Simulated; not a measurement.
# AlN (P6_3mc): Ag_Al, q = 0

Wanted: the geometry of Ag_Al at charge 0 in AlN (P6_3mc), and the states that it brings. We take a cell of 72 host atoms with 1 Al taken out and 1 Ag put in.

Calculated with an electronic-structure code; plane-wave PAW DFT, r2SCAN; relaxation and single points of a defect supercell.

## 1. The starting structure

The cell holds 72 atoms: 35 Al, 36 N and 1 Ag. Cell: a = 9.320 Å, b = 9.320 Å, c = 9.956 Å, α = 90.0°, β = 90.0°, γ = 120.0°. It derives from AlN (space group P6_3mc). Nearest the centre at fractional (0.444, 0.556, 0.500): Ag34 at 0.00 Å, N11 at 1.89 Å, N43 at 1.89 Å, N35 at 1.89 Å, N40 at 1.90 Å, Al9 at 3.07 Å, Al13 at 3.07 Å, Al41 at 3.07 Å.

Structure file:

```xyz
72
Lattice="9.3196 0.0000 0.0000 -4.6598 8.0710 0.0000 0.0000 0.0000 9.9565" Properties=species:S:1:pos:R:3 pbc="T T T"
Al    1.5533    0.8968    2.4852
Al    0.0000    1.7936    4.9743
N     1.5533    0.8968    4.3848
N     0.0000    1.7936    1.8957
Al    1.5533    0.8968    7.4634
Al    0.0000    1.7936    9.9525
N     1.5533    0.8968    9.3631
N     0.0000    1.7936    6.8739
Al    0.0000    3.5871    2.4852
Al   -1.5533    4.4839    4.9743
N     0.0000    3.5871    4.3848
N    -1.5533    4.4839    1.8957
Al    0.0000    3.5871    7.4634
Al   -1.5533    4.4839    9.9525
N     0.0000    3.5871    9.3631
N    -1.5533    4.4839    6.8739
Al   -1.5533    6.2774    2.4852
Al   -3.1065    7.1742    4.9743
N    -1.5533    6.2774    4.3848
N    -3.1065    7.1742    1.8957
Al   -1.5533    6.2774    7.4634
Al   -3.1065    7.1742    9.9525
N    -1.5533    6.2774    9.3631
N    -3.1065    7.1742    6.8739
Al    4.6598    0.8968    2.4852
Al    3.1065    1.7936    4.9743
N     4.6598    0.8968    4.3848
N     3.1065    1.7936    1.8957
Al    4.6598    0.8968    7.4634
Al    3.1065    1.7936    9.9525
N     4.6598    0.8968    9.3631
N     3.1065    1.7936    6.8739
Al    3.1065    3.5871    2.4852
Ag    1.5533    4.4839    4.9743
N     3.1065    3.5871    4.3848
N     1.5533    4.4839    1.8957
Al    3.1065    3.5871    7.4634
Al    1.5533    4.4839    9.9525
N     3.1065    3.5871    9.3631
N     1.5533    4.4839    6.8739
Al    1.5533    6.2774    2.4852
Al    0.0000    7.1742    4.9743
N     1.5533    6.2774    4.3848
N     0.0000    7.1742    1.8957
Al    1.5533    6.2774    7.4634
Al    0.0000    7.1742    9.9525
N     1.5533    6.2774    9.3631
N     0.0000    7.1742    6.8739
Al    7.7663    0.8968    2.4852
Al    6.2130    1.7936    4.9743
N     7.7663    0.8968    4.3848
N     6.2130    1.7936    1.8957
Al    7.7663    0.8968    7.4634
Al    6.2130    1.7936    9.9525
N     7.7663    0.8968    9.3631
N     6.2130    1.7936    6.8739
Al    6.2130    3.5871    2.4852
Al    4.6598    4.4839    4.9743
N     6.2130    3.5871    4.3848
N     4.6598    4.4839    1.8957
Al    6.2130    3.5871    7.4634
Al    4.6598    4.4839    9.9525
N     6.2130    3.5871    9.3631
N     4.6598    4.4839    6.8739
Al    4.6598    6.2774    2.4852
Al    3.1065    7.1742    4.9743
N     4.6598    6.2774    4.3848
N     3.1065    7.1742    1.8957
Al    4.6598    6.2774    7.4634
Al    3.1065    7.1742    9.9525
N     4.6598    6.2774    9.3631
N     3.1065    7.1742    6.8739
```

The host's dielectric constants go in as inputs: (4.49, 4.49, 4.72) for the electrons alone, (8.15, 8.15, 9.65) with the ions, computed on the host (DFPT, PBEsol, on the r2SCAN cell), and a cell off the functional's own equilibrium shifts the ionic part.

The cell's shortest repeat is 9.3 Å.

## 2. Geometry, r2SCAN

Random displacements of about 0.05 Å break the site symmetry at the start, so that the relaxation can reach a distorted minimum if there is one. Forces are taken at one point at (¼, ¼, ¼).

Contents of q0.relax/input.yaml:

```yaml
crystal:
  lattice:
    - [9.31956554, 9.0e-08, 0.0]
    - [-4.65978284, 8.07098046, 0.0]
    - [0.0, 0.0, 9.95647772]
  atoms:
    - { symbol: Al, position: [0.22222222, 0.11111111, 0.24960167] }
    - { symbol: Al, position: [0.11111111, 0.22222222, 0.49960167] }
    - { symbol: "N", position: [0.22222222, 0.11111111, 0.44039833] }
    - { symbol: "N", position: [0.11111111, 0.22222222, 0.19039833] }
    - { symbol: Al, position: [0.22222222, 0.11111111, 0.74960167] }
    - { symbol: Al, position: [0.11111111, 0.22222222, 0.99960167] }
    - { symbol: "N", position: [0.22222222, 0.11111111, 0.94039833] }
    - { symbol: "N", position: [0.11111111, 0.22222222, 0.69039833] }
    - { symbol: Al, position: [0.22222222, 0.44444444, 0.24960167] }
    - { symbol: Al, position: [0.11111111, 0.55555556, 0.49960167] }
    - { symbol: "N", position: [0.22222222, 0.44444444, 0.44039833] }
    - { symbol: "N", position: [0.11111111, 0.55555556, 0.19039833] }
    - { symbol: Al, position: [0.22222222, 0.44444444, 0.74960167] }
    - { symbol: Al, position: [0.11111111, 0.55555556, 0.99960167] }
    - { symbol: "N", position: [0.22222222, 0.44444444, 0.94039833] }
    - { symbol: "N", position: [0.11111111, 0.55555556, 0.69039833] }
    - { symbol: Al, position: [0.22222222, 0.77777778, 0.24960167] }
    - { symbol: Al, position: [0.11111111, 0.88888889, 0.49960167] }
    - { symbol: "N", position: [0.22222222, 0.77777778, 0.44039833] }
    - { symbol: "N", position: [0.11111111, 0.88888889, 0.19039833] }
    - { symbol: Al, position: [0.22222222, 0.77777778, 0.74960167] }
    - { symbol: Al, position: [0.11111111, 0.88888889, 0.99960167] }
    - { symbol: "N", position: [0.22222222, 0.77777778, 0.94039833] }
    - { symbol: "N", position: [0.11111111, 0.88888889, 0.69039833] }
    - { symbol: Al, position: [0.55555556, 0.11111111, 0.24960167] }
    - { symbol: Al, position: [0.44444444, 0.22222222, 0.49960167] }
    - { symbol: "N", position: [0.55555556, 0.11111111, 0.44039833] }
    - { symbol: "N", position: [0.44444444, 0.22222222, 0.19039833] }
    - { symbol: Al, position: [0.55555556, 0.11111111, 0.74960167] }
    - { symbol: Al, position: [0.44444444, 0.22222222, 0.99960167] }
    - { symbol: "N", position: [0.55555556, 0.11111111, 0.94039833] }
    - { symbol: "N", position: [0.44444444, 0.22222222, 0.69039833] }
    - { symbol: Al, position: [0.55555556, 0.44444444, 0.24960167] }
    - { symbol: Ag, position: [0.44444444, 0.55555556, 0.49960167] }
    - { symbol: "N", position: [0.55555556, 0.44444444, 0.44039833] }
    - { symbol: "N", position: [0.44444444, 0.55555556, 0.19039833] }
    - { symbol: Al, position: [0.55555556, 0.44444444, 0.74960167] }
    - { symbol: Al, position: [0.44444444, 0.55555556, 0.99960167] }
    - { symbol: "N", position: [0.55555556, 0.44444444, 0.94039833] }
    - { symbol: "N", position: [0.44444444, 0.55555556, 0.69039833] }
    - { symbol: Al, position: [0.55555556, 0.77777778, 0.24960167] }
    - { symbol: Al, position: [0.44444444, 0.88888889, 0.49960167] }
    - { symbol: "N", position: [0.55555556, 0.77777778, 0.44039833] }
    - { symbol: "N", position: [0.44444444, 0.88888889, 0.19039833] }
    - { symbol: Al, position: [0.55555556, 0.77777778, 0.74960167] }
    - { symbol: Al, position: [0.44444444, 0.88888889, 0.99960167] }
    - { symbol: "N", position: [0.55555556, 0.77777778, 0.94039833] }
    - { symbol: "N", position: [0.44444444, 0.88888889, 0.69039833] }
    - { symbol: Al, position: [0.88888889, 0.11111111, 0.24960167] }
    - { symbol: Al, position: [0.77777778, 0.22222222, 0.49960167] }
    - { symbol: "N", position: [0.88888889, 0.11111111, 0.44039833] }
    - { symbol: "N", position: [0.77777778, 0.22222222, 0.19039833] }
    - { symbol: Al, position: [0.88888889, 0.11111111, 0.74960167] }
    - { symbol: Al, position: [0.77777778, 0.22222222, 0.99960167] }
    - { symbol: "N", position: [0.88888889, 0.11111111, 0.94039833] }
    - { symbol: "N", position: [0.77777778, 0.22222222, 0.69039833] }
    - { symbol: Al, position: [0.88888889, 0.44444444, 0.24960167] }
    - { symbol: Al, position: [0.77777778, 0.55555556, 0.49960167] }
    - { symbol: "N", position: [0.88888889, 0.44444444, 0.44039833] }
    - { symbol: "N", position: [0.77777778, 0.55555556, 0.19039833] }
    - { symbol: Al, position: [0.88888889, 0.44444444, 0.74960167] }
    - { symbol: Al, position: [0.77777778, 0.55555556, 0.99960167] }
    - { symbol: "N", position: [0.88888889, 0.44444444, 0.94039833] }
    - { symbol: "N", position: [0.77777778, 0.55555556, 0.69039833] }
    - { symbol: Al, position: [0.88888889, 0.77777778, 0.24960167] }
    - { symbol: Al, position: [0.77777778, 0.88888889, 0.49960167] }
    - { symbol: "N", position: [0.88888889, 0.77777778, 0.44039833] }
    - { symbol: "N", position: [0.77777778, 0.88888889, 0.19039833] }
    - { symbol: Al, position: [0.88888889, 0.77777778, 0.74960167] }
    - { symbol: Al, position: [0.77777778, 0.88888889, 0.99960167] }
    - { symbol: "N", position: [0.88888889, 0.77777778, 0.94039833] }
    - { symbol: "N", position: [0.77777778, 0.88888889, 0.69039833] }
  host:
    repeats: [3, 3, 2]
    atoms:
      - { symbol: Al, position: [0.66666667, 0.33333333, 0.49920333] }
      - { symbol: Al, position: [0.33333333, 0.66666667, 0.99920333] }
      - { symbol: "N", position: [0.66666667, 0.33333333, 0.88079667] }
      - { symbol: "N", position: [0.33333333, 0.66666667, 0.38079667] }
basis:
  ecutwfc: 500
  xc_grid: 2
hamiltonian:
  xc: r2scan
  pseudopotentials: { kind: paw, paw: { folder: soft_1 } }
kpoints:
  mp_grid: { grid: [1, 1, 1], shift: [0.25, 0.25, 0.25] }
scf:
  occupations: { method: fixed }
  max_iter: 60
output:
  forces: true
  charged_corrections:
    epsilon: [4.49, 4.49, 4.72]
    static_epsilon: [8.15, 8.15, 9.65]
    defect_position: [0.444444, 0.555556, 0.499602]
relax:
  f_tol: 0.02
  max_steps: 80
  random_displacement: { amplitude: 0.05, seed: 8276 }
checkpoint:
  write: "../q0.relax.run"
  compress: false
  write_wavefunctions: true
  write_every: 100000
```

On the command line:

```
dft run input.yaml --threads 4 --pin off --max-ram 15073MiB --backend cpu --events-out ev --progress --plain --runs-dir out
```

Numbers of over 12 decimals in the logs are rounded to 6 here.

Log:

```text
[... repeated set-up lines and file paths are left out, and long positions are rounded to six places ...]
Engine: dft, aarch64-unknown-linux-gnu
Pseudopotentials: kind: paw
Pseudopotential: Al, paw, valence charge 3, recommended cutoff 500 eV (meta_gga), soft_1/Al.paw
Pseudopotential: N, paw, valence charge 5, recommended cutoff 500 eV (meta_gga), soft_1/N.paw
Pseudopotential: Ag, paw, valence charge 19, recommended cutoff 500 eV (meta_gga), soft_1/Ag.paw
Functional definition: r2SCAN
  parameter k0 = 0.174
  parameter k1 = 0.065
  parameter a1 = 4.9479
  exchange = r2scan_x(k0 = k0, k1 = k1, a1 = a1)
  correlation = r2scan_c
Crystal: 72 atoms, lattice volume = 748.907 Å³
Basis set: ecut = 500 eV, 18913 PW (Γ), exchange–correlation on 144×144×150 points (8 copies of the dense FFT grid, shifted against one another)
Bands: 224, of which v1, the nominal top of the filled ones, is band 152 counted from 1 (151 counted from 0)
Symmetry: 1 space group operations
k-points: 1
Non-local potential: Al, projectors of the file, l = 0: 2, l = 1: 2, l = 2: 1
Non-local potential: N, projectors of the file, l = 0: 2, l = 1: 2, l = 2: 1
Non-local potential: Ag, projectors of the file, l = 0: 3, l = 1: 2, l = 2: 2, l = 3: 1
PAW form: soft (Blöchl's): semilocal exchange-correlation on the pseudo side does not see the compensation charge
PAW frozen core: Al, regenerated for the run's functional (the file was generated under x = pbe(κ = 0.804, μ = 0.219515), c = pbe(β = 0.066725))
PAW frozen core: N, regenerated for the run's functional (the file was generated under x = pbe(κ = 0.804, μ = 0.219515), c = pbe(β = 0.066725))
PAW frozen core: Ag, regenerated for the run's functional (the file was generated under x = pbe(κ = 0.804, μ = 0.219515), c = pbe(β = 0.066725))
PAW one-centre angular grid: Al, 302 points (default); XC on 160 Gauss nodes
PAW one-centre angular grid: N, 302 points (default); XC on 160 Gauss nodes
PAW one-centre angular grid: Ag, 590 points (default); XC on 160 Gauss nodes
Initial density: superposition of atomic densities (chi_scale 0.1, normalization cell, long waves kept (reshape's long-wave potential 0.24 eV rms))
Initial wavefunctions: pseudopotential atomic-orbital guess
Functional: x = r2scan, c = r2scan; τ floored in thin density (d = 2e-4 eV/Å³)
SCF iter   1: F=—  HF=-40512.447850 eV  |F-HF|=—  |Δ(HF+E_count)|=         —  Δρ=1.34e-1  dr2=1.64e2  dr2_τ=1.92e1  ethr=3.10e-3  ⟨swp⟩=5.0  Hψ=693  notcnv=0  defer=70
preconditioner: auto → Resta (q_TF=auto, 2.348 Å⁻¹)  ε∞=3.4  [insulator: Δε(μ)=0.230 eV  Ē_g=15.133 eV  n_scr=162 (ndim 8)  ℏωp=23.3 eV  f_vac=0.000  ε∞_Penn≈3.4]
SCF iter   2: F=—  HF=-40473.011891 eV  |F-HF|=—  |Δ(HF+E_count)|=    3.94e1  Δρ=5.07e-2  dr2=1.43e1  dr2_τ=3.91e0  ethr=3.10e-3  ⟨swp⟩=4.0  Hψ=546  notcnv=0  defer=65
SCF iter   3: F=—  HF=-40477.331750 eV  |F-HF|=—  |Δ(HF+E_count)|=    4.32e0  Δρ=3.36e-2  dr2=7.73e0  dr2_τ=7.49e-1  ethr=3.10e-3  ⟨swp⟩=3.0  Hψ=280  notcnv=0  defer=70
SCF iter   4: F=—  HF=-40476.891093 eV  |F-HF|=—  |Δ(HF+E_count)|=   4.41e-1  Δρ=2.17e-2  dr2=3.51e0  dr2_τ=3.82e-1  ethr=2.54e-3  ⟨swp⟩=3.0  Hψ=350  notcnv=0  defer=67
SCF iter   5: F=—  HF=-40476.710788 eV  |F-HF|=—  |Δ(HF+E_count)|=   1.80e-1  Δρ=1.06e-2  dr2=5.47e-1  dr2_τ=6.83e-2  ethr=1.16e-3  ⟨swp⟩=2.0  Hψ=163  notcnv=0  defer=70
SCF iter   6: F=—  HF=-40476.696857 eV  |F-HF|=—  |Δ(HF+E_count)|=   1.39e-2  Δρ=6.67e-3  dr2=2.78e-1  dr2_τ=7.41e-3  ethr=1.80e-4  ⟨swp⟩=2.0  Hψ=161  notcnv=0  defer=70
SCF iter   7: F=—  HF=-40476.764226 eV  |F-HF|=—  |Δ(HF+E_count)|=   6.74e-2  Δρ=1.57e-2  dr2=1.58e0  dr2_τ=9.27e-2  ethr=9.15e-5  ⟨swp⟩=3.0  Hψ=274  notcnv=0  defer=70  recentre
SCF iter   8: F=—  HF=-40476.694324 eV  |F-HF|=—  |Δ(HF+E_count)|=   6.99e-2  Δρ=6.74e-3  dr2=2.75e-1  dr2_τ=2.15e-2  ethr=9.15e-5  ⟨swp⟩=2.0  Hψ=234  notcnv=0  defer=65
SCF iter   9: F=—  HF=-40476.693825 eV  |F-HF|=—  |Δ(HF+E_count)|=   4.99e-4  Δρ=4.52e-3  dr2=1.31e-1  dr2_τ=1.49e-2  ethr=9.06e-5  ⟨swp⟩=2.0  Hψ=160  notcnv=0  defer=65
SCF iter  10: F=—  HF=-40476.694229 eV  |F-HF|=—  |Δ(HF+E_count)|=   4.04e-4  Δρ=4.86e-3  dr2=1.56e-1  dr2_τ=2.51e-3  ethr=4.30e-5  ⟨swp⟩=2.0  Hψ=160  notcnv=0  defer=65
SCF iter  11: F=—  HF=-40476.692454 eV  |F-HF|=—  |Δ(HF+E_count)|=   1.78e-3  Δρ=4.63e-3  dr2=1.41e-1  dr2_τ=3.44e-3  ethr=4.30e-5  ⟨swp⟩=1.0  Hψ=159  notcnv=0  defer=65
SCF iter  12: F=—  HF=-40476.689313 eV  |F-HF|=—  |Δ(HF+E_count)|=   3.14e-3  Δρ=2.11e-3  dr2=2.92e-2  dr2_τ=2.55e-3  ethr=4.30e-5  ⟨swp⟩=1.0  Hψ=159  notcnv=0  defer=65
SCF iter  13: F=—  HF=-40476.690794 eV  |F-HF|=—  |Δ(HF+E_count)|=   1.48e-3  Δρ=3.76e-3  dr2=9.11e-2  dr2_τ=6.33e-3  ethr=9.59e-6  ⟨swp⟩=2.0  Hψ=164  notcnv=0  defer=68  recentre
SCF iter  14: F=—  HF=-40476.689382 eV  |F-HF|=—  |Δ(HF+E_count)|=   1.41e-3  Δρ=2.24e-3  dr2=3.32e-2  dr2_τ=5.77e-4  ethr=9.59e-6  ⟨swp⟩=2.0  Hψ=164  notcnv=0  defer=67
SCF iter  15: F=—  HF=-40476.688888 eV  |F-HF|=—  |Δ(HF+E_count)|=   4.95e-4  Δρ=1.26e-3  dr2=8.58e-3  dr2_τ=8.80e-4  ethr=9.59e-6  ⟨swp⟩=1.0  Hψ=159  notcnv=0  defer=65
SCF iter  16: F=—  HF=-40476.688500 eV  |F-HF|=—  |Δ(HF+E_count)|=   3.87e-4  Δρ=1.52e-3  dr2=1.27e-2  dr2_τ=3.68e-4  ethr=2.82e-6  ⟨swp⟩=1.0  Hψ=224  notcnv=0  defer=65
[...]
relax step   1: F+E_penalty+E_count = -40476.68827526 eV  Δ(F+E_penalty+E_count) = +0.000e0 eV  max|allowed force component| = 6.763e0 eV/Å  Δτ_max = 0.0000 Å  (22 SCF iters, dr2 threshold 1.00e-5 eV, accepted)
[...]
relax step   2: F+E_penalty+E_count = -40480.16799086 eV  Δ(F+E_penalty+E_count) = -3.480e0 eV  max|allowed force component| = 2.490e0 eV/Å  Δτ_max = 0.1653 Å  (11 SCF iters, dr2 threshold 1.00e-4 eV, accepted)
relax step   3: F+E_penalty+E_count = -40481.04415137 eV  Δ(F+E_penalty+E_count) = -8.762e-1 eV  max|allowed force component| = 8.423e-1 eV/Å  Δτ_max = 0.2000 Å  (9 SCF iters, dr2 threshold 1.00e-4 eV, accepted)
relax step   4: F+E_penalty+E_count = -40481.17754978 eV  Δ(F+E_penalty+E_count) = -1.334e-1 eV  max|allowed force component| = 7.137e-1 eV/Å  Δτ_max = 0.1935 Å  (13 SCF iters, dr2 threshold 8.12e-5 eV, accepted)
relax step   5: F+E_penalty+E_count = -40481.23026512 eV  Δ(F+E_penalty+E_count) = -5.272e-2 eV  max|allowed force component| = 2.903e-1 eV/Å  Δτ_max = 0.0985 Å  (9 SCF iters, dr2 threshold 5.83e-5 eV, accepted)
relax step   6: F+E_penalty+E_count = -40481.24228830 eV  Δ(F+E_penalty+E_count) = -1.202e-2 eV  max|allowed force component| = 1.966e-1 eV/Å  Δτ_max = 0.0473 Å  (10 SCF iters, dr2 threshold 1.39e-5 eV, accepted)
relax step   7: F+E_penalty+E_count = -40481.25087019 eV  Δ(F+E_penalty+E_count) = -8.582e-3 eV  max|allowed force component| = 3.712e-2 eV/Å  Δτ_max = 0.0121 Å  (8 SCF iters, dr2 threshold 6.39e-6 eV, accepted)
relax step   8: F+E_penalty+E_count = -40481.25134187 eV  Δ(F+E_penalty+E_count) = -4.717e-4 eV  max|allowed force component| = 2.625e-2 eV/Å  Δτ_max = 0.0044 Å  (10 SCF iters, accepted)
[...]
relax step   9: F+E_penalty+E_count = -40481.25186714 eV  Δ(F+E_penalty+E_count) = -5.253e-4 eV  max|allowed force component| = 1.980e-2 eV/Å  Δτ_max = 0.0117 Å  (12 SCF iters, accepted)
NSCF: frozen V_eff on 1 k-points
the band table was solved once a step of the walk had ended and its energy, with any forces and stress, was formed, with the checks that follow a solve (1196 applications of the Hamiltonian). They found nothing against the state; [...]
iter 1 solved again at ethr=2.87e-12 eV; its pass at ethr=3.10e-3 eV (dr2=8.72e-9 eV) is discarded
SCF iter   1: F=—  HF=-40481.251867 eV  |F-HF|=—  |Δ(HF+E_count)|=         —  Δρ=9.16e-7  dr2=8.35e-9  dr2_τ=2.79e-10  ethr=2.87e-12  ⟨swp⟩=2.0  Hψ=624  notcnv=0
SCF iter   2: F=-40481.251867 eV  HF=-40481.251867 eV  |F-HF|=6.73e-8  |Δ(HF+E_count)|=   3.72e-9  Δρ=2.65e-6  dr2=7.75e-8  dr2_τ=4.39e-9  ethr=2.75e-12  ⟨swp⟩=3.0  Hψ=462  notcnv=0
SCF 10 converged in 2 iterations: F = -40481.251867 eV  dr2 = 7.75e-8
NSCF: frozen V_eff on 1 k-points
the band table was solved once a step of the walk had ended and its energy, with any forces and stress, was formed, with the checks that follow a solve (797 applications of the Hamiltonian). They found nothing against the state; [...]
SCF converged after 2 iterations
Free energy (F): -40481.251867 eV
Harris-Foulkes:  -40481.251867 eV  (|F-HF|=6.73e-8)
Internal energy: -40481.251867 eV  (E = F + TS)
E sigma→0 (E₀):  -40481.251867 eV
Fermi energy:    7.918248 eV
--- Per-component energies (eV) ---
  E_band       = 43.486451
  E_kinetic    = 6125.781313
  E_local      = -11695.863372  (includes V_loc(G=0)·N_el)
  E_nonlocal   = 1597.924785
  E_hartree    = 4804.483675
  E_xc         = -3582.746582
  E_vxc        = -4435.080325  (∫ρ·V_xc dr)
  E_paw        = -25280.464502  (= ΣΔE_a)
  E_vpaw       = -1399.536813  (= ΣTr[D̂ρ^β])
  E_aug_tail   = 0.000486  (compensation charges beyond the density's cutoff)
  E_vtau       = 241.293473  (kinetic-family band-sum trace: ∫τ·v_τ [+ j·A + Jᵃ·Aᵃ] dr)
  E_ewald      = -12446.690249
  E_core_change = -3.677422  (= ΣΔE_core)
  E_smearing   = -0.000000  (= −TS)
  E_closure    = -0.000000  (closes the sum)
  Σ components = -40481.251867   (vs F -40481.251867, Δ=0.00e0)
--- Forces (eV/Å), atoms counted from 1 ---
  atom   1  Al     0.00023328    -0.00008190     0.00081195
  atom   2  Al     0.00544725    -0.00480731     0.00097863
  [... 6 atoms left out ...]
  atom   9  Al     0.00307329    -0.00037341    -0.00548422
  [... 1 atom left out ...]
  atom  11  N      0.00165987    -0.01017601     0.00833388
  [... 1 atom left out ...]
  atom  13  Al     0.00017646    -0.00080162    -0.00033331
  [... 20 atoms left out ...]
  atom  34  Ag    -0.01979791     0.01061871    -0.00078309
  atom  35  N      0.01487293    -0.00445357    -0.00873729
  [... 1 atom left out ...]
  atom  37  Al     0.00037956     0.00049695    -0.00034505
  [... 2 atoms left out ...]
  atom  40  N     -0.00751007    -0.00233170    -0.00430505
  atom  41  Al     0.00154139    -0.00099197    -0.00331750
  [... 1 atom left out ...]
  atom  43  N      0.01296188    -0.00164562     0.00340040
  [... 1 atom left out ...]
  atom  45  Al     0.00170568     0.00303162     0.00419393
  [... 27 atoms left out ...]
  max |Σ_I F_I| component: 3.23e-2 eV/Å
--- Band table (eV) ---
  k-point 0: bands = ["-86.1498", "-48.9693", "-48.7468", "-48.5103", [... 216 left out ...] "18.0653", "18.0857", "18.1857", "18.2976"]
--- Relaxed structure (9 steps of the walk, 9 accepted, 0 SCFs on fresh bases) ---
  F+E_penalty+E_count = -40481.25186714 eV   max|allowed force component| = 1.980e-2 eV/Å
  atoms:
    - { symbol: Al, position: [0.221844, 0.111479, 0.249859] }
    - { symbol: Al, position: [0.108627, 0.221537, 0.499885] }
    [... 6 atoms left out ...]
    - { symbol: Al, position: [0.217089, 0.443009, 0.248552] }
    [... 1 atom left out ...]
    - { symbol: N, position: [0.190734, 0.431545, 0.433103] }
    [... 1 atom left out ...]
    - { symbol: Al, position: [0.219715, 0.442590, 0.750270] }
    [... 20 atoms left out ...]
    - { symbol: Ag, position: [0.447853, 0.553974, 0.493458] }
    - { symbol: N, position: [0.572153, 0.426802, 0.437440] }
    [... 1 atom left out ...]
    - { symbol: Al, position: [0.559186, 0.441050, 0.752627] }
    [... 2 atoms left out ...]
    - { symbol: N, position: [0.447858, 0.553705, 0.706207] }
    - { symbol: Al, position: [0.556456, 0.782482, 0.248570] }
    [... 1 atom left out ...]
    - { symbol: N, position: [0.568206, 0.809692, 0.433657] }
    [... 1 atom left out ...]
    - { symbol: Al, position: [0.557951, 0.781057, 0.750594] }
    [... 27 atoms left out ...]
```

The job ended after 3 min (4 threads of Arm Neoverse V1, shared host; peak memory 1.7 GiB).

(Continued in part 2 of 2.)

[Logs are printed without paths, hosts, clocks, repeated set-up lines and the standing remarks that a program may print on its own settings, such as how far it seeks lower states.]

[Hosts, paths, dates, database ids (printed as entryN), source tags and the programs' standing remarks are cut or masked in the printed files.]

[A defect's name tells the site on which it was built; relaxed atoms can leave that site.]

[For some hosts the program warned that the k-mesh of the response run may be too coarse for force constants and the static dielectric constant; such warnings are not shown here.]
